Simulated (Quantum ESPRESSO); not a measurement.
# E(M) of CrCuSe2

Aim: the energy of CrCuSe2 as a function of the total spin moment of its primitive cell.

Program: Quantum ESPRESSO 7.5. Level of theory: LDA; plane waves with GBRV 1.5 LDA potentials, no spin-orbit coupling. Results are calculated unless marked as measured.

This is a report of a sequence of runs, with most program output left out.

## (1) Starting point

It takes space group R3m (No. 160, trigonal). The conventional cell has a = 3.676 Å, b = 3.676 Å, c = 19.370 Å, α = 90.00°, β = 90.00°, γ = 120.00°. Nearest to Cr lie 6 Se at 2.54 Å. Nearest to Cu lie 4 Se at 2.27 to 2.54 Å. Se has 1 Cu at 2.27 Å and 3 Cr at 2.54 Å nearest. Nearest to Se lie 3 Cu at 2.54 Å and 3 Cr at 2.54 Å. Farther neighbours and most contacts between anions are not listed.

The cell comes from the Crystallography Open Database.

## (2) The free run

ASE passes magmoms on as starting_magnetization. pw.x reads values of 1 or more as Bohr magnetons; where all are smaller, it reads them as fractions of the valence charge.

Contents of pw.py:

```python
from ase import Atoms
from ase.calculators.espresso import Espresso, EspressoProfile

atoms = Atoms(['Cr', 'Cu', 'Se', 'Se'],
    cell=[[1.838, 1.06116979, 6.45666667],
         [-1.838, 1.06116979, 6.45666667],
         [0.0, -2.12233959, 6.45666667]],
    scaled_positions=[[0.0, 0.0, 0.0],
         [0.144, 0.144, 0.144],
         [0.261, 0.261, 0.261],
         [0.739, 0.739, 0.739]],
    pbc=True,
    magmoms=[3.0, 1.0, 0.0, 0.0])
input_data = {
    'control': {'calculation': 'scf', 'prefix': 'pwscf', 'outdir': './tmp', 'disk_io': 'nowf'},
    'system': {'ecutwfc': 40.0, 'ecutrho': 280.0, 'nbnd': 33, 'occupations': 'smearing', 'smearing': 'fd', 'degauss': 0.00734986, 'nspin': 2},
    'electrons': {'conv_thr': 8e-09, 'electron_maxstep': 150, 'mixing_beta': 0.3},
}
atoms.calc = Espresso(
    profile=EspressoProfile(command='mpirun -n 2 pw.x -nk 2', pseudo_dir='pseudo'),
    pseudopotentials={'Cr': 'cr_lda_v1.5.uspp.F.UPF', 'Cu': 'cu_lda_v1.2.uspp.F.UPF', 'Se': 'se_lda_v1.uspp.F.UPF'},
    input_data=input_data,
    kpts=(8, 8, 8),
    koffset=(0, 0, 0))
atoms.get_potential_energy()
energy = atoms.calc.results['free_energy']
print(f'free energy: {energy:.6f} eV')
print('site moments (muB):', atoms.get_magnetic_moments().round(3))
```

Launch:

```console
$ OMP_NUM_THREADS=1 python3 pw.py > pw.log
```

It took 8 min on 2 MPI ranks of Arm Neoverse V1, shared host; peak memory 0.55 GiB; 16 min of CPU time.

Spin moment in the atom's sphere by atom:

```
atom  spin moment in the atom's sphere (μB)
 Cr1                                   2.77
 Cu2                                  -0.01
 Se3                                  -0.07
 Se4                                  -0.03
```

Numbers from this step:

```yaml
smearing_term_ts: 0.03129 eV
magnetization: 2.961 μB
absolute_magnetization: 3.303 μB
final_state: ferromagnetic
```

The typed signs were not kept.

## (3) Moment fixed at 0 μB

The two spin channels are filled to separate Fermi energies, so that the total moment meets the target. Half of the up one less the down one is the slope dE/dM.

Edit pw.py of step 2 so:

```diff
@@ -12,6 +12,6 @@
     pbc=True,
-    magmoms=[3.0, 1.0, 0.0, 0.0])
+    magmoms=[0.15, 0.05, 0.0, 0.0])
 input_data = {
     'control': {'calculation': 'scf', 'prefix': 'pwscf', 'outdir': './tmp', 'disk_io': 'nowf'},
-    'system': {'ecutwfc': 40.0, 'ecutrho': 280.0, 'nbnd': 33, 'occupations': 'smearing', 'smearing': 'fd', 'degauss': 0.00734986, 'nspin': 2},
+    'system': {'ecutwfc': 40.0, 'ecutrho': 280.0, 'nbnd': 33, 'occupations': 'smearing', 'smearing': 'fd', 'degauss': 0.00734986, 'nspin': 2, 'tot_magnetization': 0.0},
     'electrons': {'conv_thr': 8e-09, 'electron_maxstep': 150, 'mixing_beta': 0.3},
```

Contents of espresso.pwi:

```
&CONTROL
   calculation      = 'scf'
   outdir           = './tmp'
   prefix           = 'pwscf'
   disk_io          = 'nowf'
   pseudo_dir       = 'pseudo'
/
&SYSTEM
   nbnd             = 33
   tot_magnetization = 0.0
   ecutwfc          = 40.0
   ecutrho          = 280.0
   occupations      = 'smearing'
   degauss          = 0.00734986
   smearing         = 'fd'
   nspin            = 2
   starting_magnetization(1) = 0.15
   starting_magnetization(2) = 0.05
   starting_magnetization(3) = 0.0
   ntyp             = 3
   nat              = 4
   ibrav            = 0
/
&ELECTRONS
   electron_maxstep = 150
   conv_thr         = 8e-09
   mixing_beta      = 0.3
/
&IONS
/
&CELL
/
&FCP
/
&RISM
/
ATOMIC_SPECIES
Cr  51.9961 cr_lda_v1.5.uspp.F.UPF
Cu  63.546 cu_lda_v1.2.uspp.F.UPF
Se  78.971 se_lda_v1.uspp.F.UPF

K_POINTS automatic
8 8 8  0 0 0

CELL_PARAMETERS angstrom
1.83800000000000 1.06116979000000 6.45666667000000
-1.83800000000000 1.06116979000000 6.45666667000000
0.00000000000000 -2.12233959000000 6.45666667000000

ATOMIC_POSITIONS angstrom
Cr  0.0000000000 0.0000000000 0.0000000000  
Cu  0.0000000000 -0.0000000014 2.7892800014  
Se  -0.0000000000 -0.0000000026 5.0555700026  
Se  -0.0000000000 -0.0000000074 14.3144300074
```

Launch:

```console
$ OMP_NUM_THREADS=1 python3 pw.py > pw.log
```

It took 9.2 min on 2 MPI ranks; peak memory 0.55 GiB; 18 min of CPU time.

This step gave:

| Property | Result |
| --- | --- |
| magnetization | 0 μB |
| absolute magnetization | 0 μB |
| half the difference of the two Fermi energies | -0.2 meV |
| largest moment | 0 μB |

## (4) Moment fixed at 0.694 μB

Edit pw.py of step 3 so:

```diff
@@ -12,6 +12,6 @@
     pbc=True,
-    magmoms=[0.15, 0.05, 0.0, 0.0])
+    magmoms=[0.5205, 0.1735, 0.0, 0.0])
 input_data = {
     'control': {'calculation': 'scf', 'prefix': 'pwscf', 'outdir': './tmp', 'disk_io': 'nowf'},
-    'system': {'ecutwfc': 40.0, 'ecutrho': 280.0, 'nbnd': 33, 'occupations': 'smearing', 'smearing': 'fd', 'degauss': 0.00734986, 'nspin': 2, 'tot_magnetization': 0.0},
+    'system': {'ecutwfc': 40.0, 'ecutrho': 280.0, 'nbnd': 34, 'occupations': 'smearing', 'smearing': 'fd', 'degauss': 0.00734986, 'nspin': 2, 'tot_magnetization': 0.694},
     'electrons': {'conv_thr': 8e-09, 'electron_maxstep': 150, 'mixing_beta': 0.3},
```

Launch:

```console
$ OMP_NUM_THREADS=1 python3 pw.py > pw.log
```

Wall time 9.5 min (2 MPI ranks); peak memory 0.54 GiB; 19 min of CPU time.

Spin moment in the atom's sphere by atom:

```
atom  spin moment in the atom's sphere (μB)
 Cr1                                  0.824
 Cu2                                 -0.052
 Se3                                 -0.043
 Se4                                 -0.038
```

This step gave:

```
magnetization                                 : 0.694 μB
absolute magnetization                        : 1.089 μB
half the difference of the two Fermi energies : -226.3 meV
```

## (5) Moment fixed at 1.387 μB

Edit pw.py of step 4 so:

```diff
@@ -12,6 +12,6 @@
     pbc=True,
-    magmoms=[0.5205, 0.1735, 0.0, 0.0])
+    magmoms=[1.0402, 0.3468, 0.0, 0.0])
 input_data = {
     'control': {'calculation': 'scf', 'prefix': 'pwscf', 'outdir': './tmp', 'disk_io': 'nowf'},
-    'system': {'ecutwfc': 40.0, 'ecutrho': 280.0, 'nbnd': 34, 'occupations': 'smearing', 'smearing': 'fd', 'degauss': 0.00734986, 'nspin': 2, 'tot_magnetization': 0.694},
+    'system': {'ecutwfc': 40.0, 'ecutrho': 280.0, 'nbnd': 34, 'occupations': 'smearing', 'smearing': 'fd', 'degauss': 0.00734986, 'nspin': 2, 'tot_magnetization': 1.387},
     'electrons': {'conv_thr': 8e-09, 'electron_maxstep': 150, 'mixing_beta': 0.3},
```

Launch:

```console
$ OMP_NUM_THREADS=1 python3 pw.py > pw.log
```

Elapsed: 8.7 min, on 2 MPI ranks; peak memory 0.55 GiB.

Numbers from this step:

| Quantity | Value |
| --- | --- |
| magnetization | 1.387 μB |
| absolute magnetization | 1.99 μB |
| half the difference of the two Fermi energies | -326.7 meV |
| largest moment | 1.549 μB |

## (6) All moments

The runs not shown differ in the target, the start and the number of states alone. The point at 2.96 μB is the free run, entered with slope zero.

The energy over the lowest by total spin moment:

```
total spin moment (μB a cell)  energy over the lowest (meV a cell)
                         0.00                                  730
                         0.69                                  644
                         1.39                                  448
                         2.08                                  208
                         2.77                                 17.1
                         2.96                                    0
                         3.47                                  195
                         4.16                                  770
```

dE/dM against total spin moment:

```
total spin moment (μB a cell)  dE/dM (meV/μB)
                         0.00          -0.230
                         0.69            -226
                         1.39            -327
                         2.08            -343
                         2.77            -159
                         2.96               0
                         3.47             636
                         4.16            1000
```

The largest site moment by total spin moment:

```
total spin moment (μB a cell)  largest site moment (μB)
                         0.00                    1.4e-4
                         0.69                     0.824
                         1.39                      1.55
                         2.08                      2.17
                         2.77                      2.66
                         2.96                      2.77
                         3.47                      2.93
                         4.16                      3.13
```

## (7) Results

```json
{
 "moment of the free run": "2.96 μB a cell",
 "energy at zero total moment": "730 meV a cell over the lowest",
 "ΔE/ΔM² from the lowest point to 3.47 and to 2.77 μB": "759 and 488 meV/μB²"
}
```

In words: At zero total moment the site moments vanish, so the 730 meV a cell is the energy of forming them. The points show one minimum alone. All runs start parallel; opposed orders may lie lower. Energies are free energies at an electronic temperature of 1160 K, which lowers moments and differences where the moments are itinerant.

[Logs and program files are shortened in this print: banners, set-up blocks, solver, clock and traceback lines can be left out without a mark of their own.]

[Logs are printed without paths, hosts, clocks, repeated set-up lines and the standing remarks that a program may print on its own settings, such as how far it seeks lower states.]

[Hosts, paths, dates, database ids (printed as entryN), source tags and the programs' standing remarks are cut or masked in the printed files.]

[Where a cell is said to come from a database of computed structures, the database is the Materials Project.]
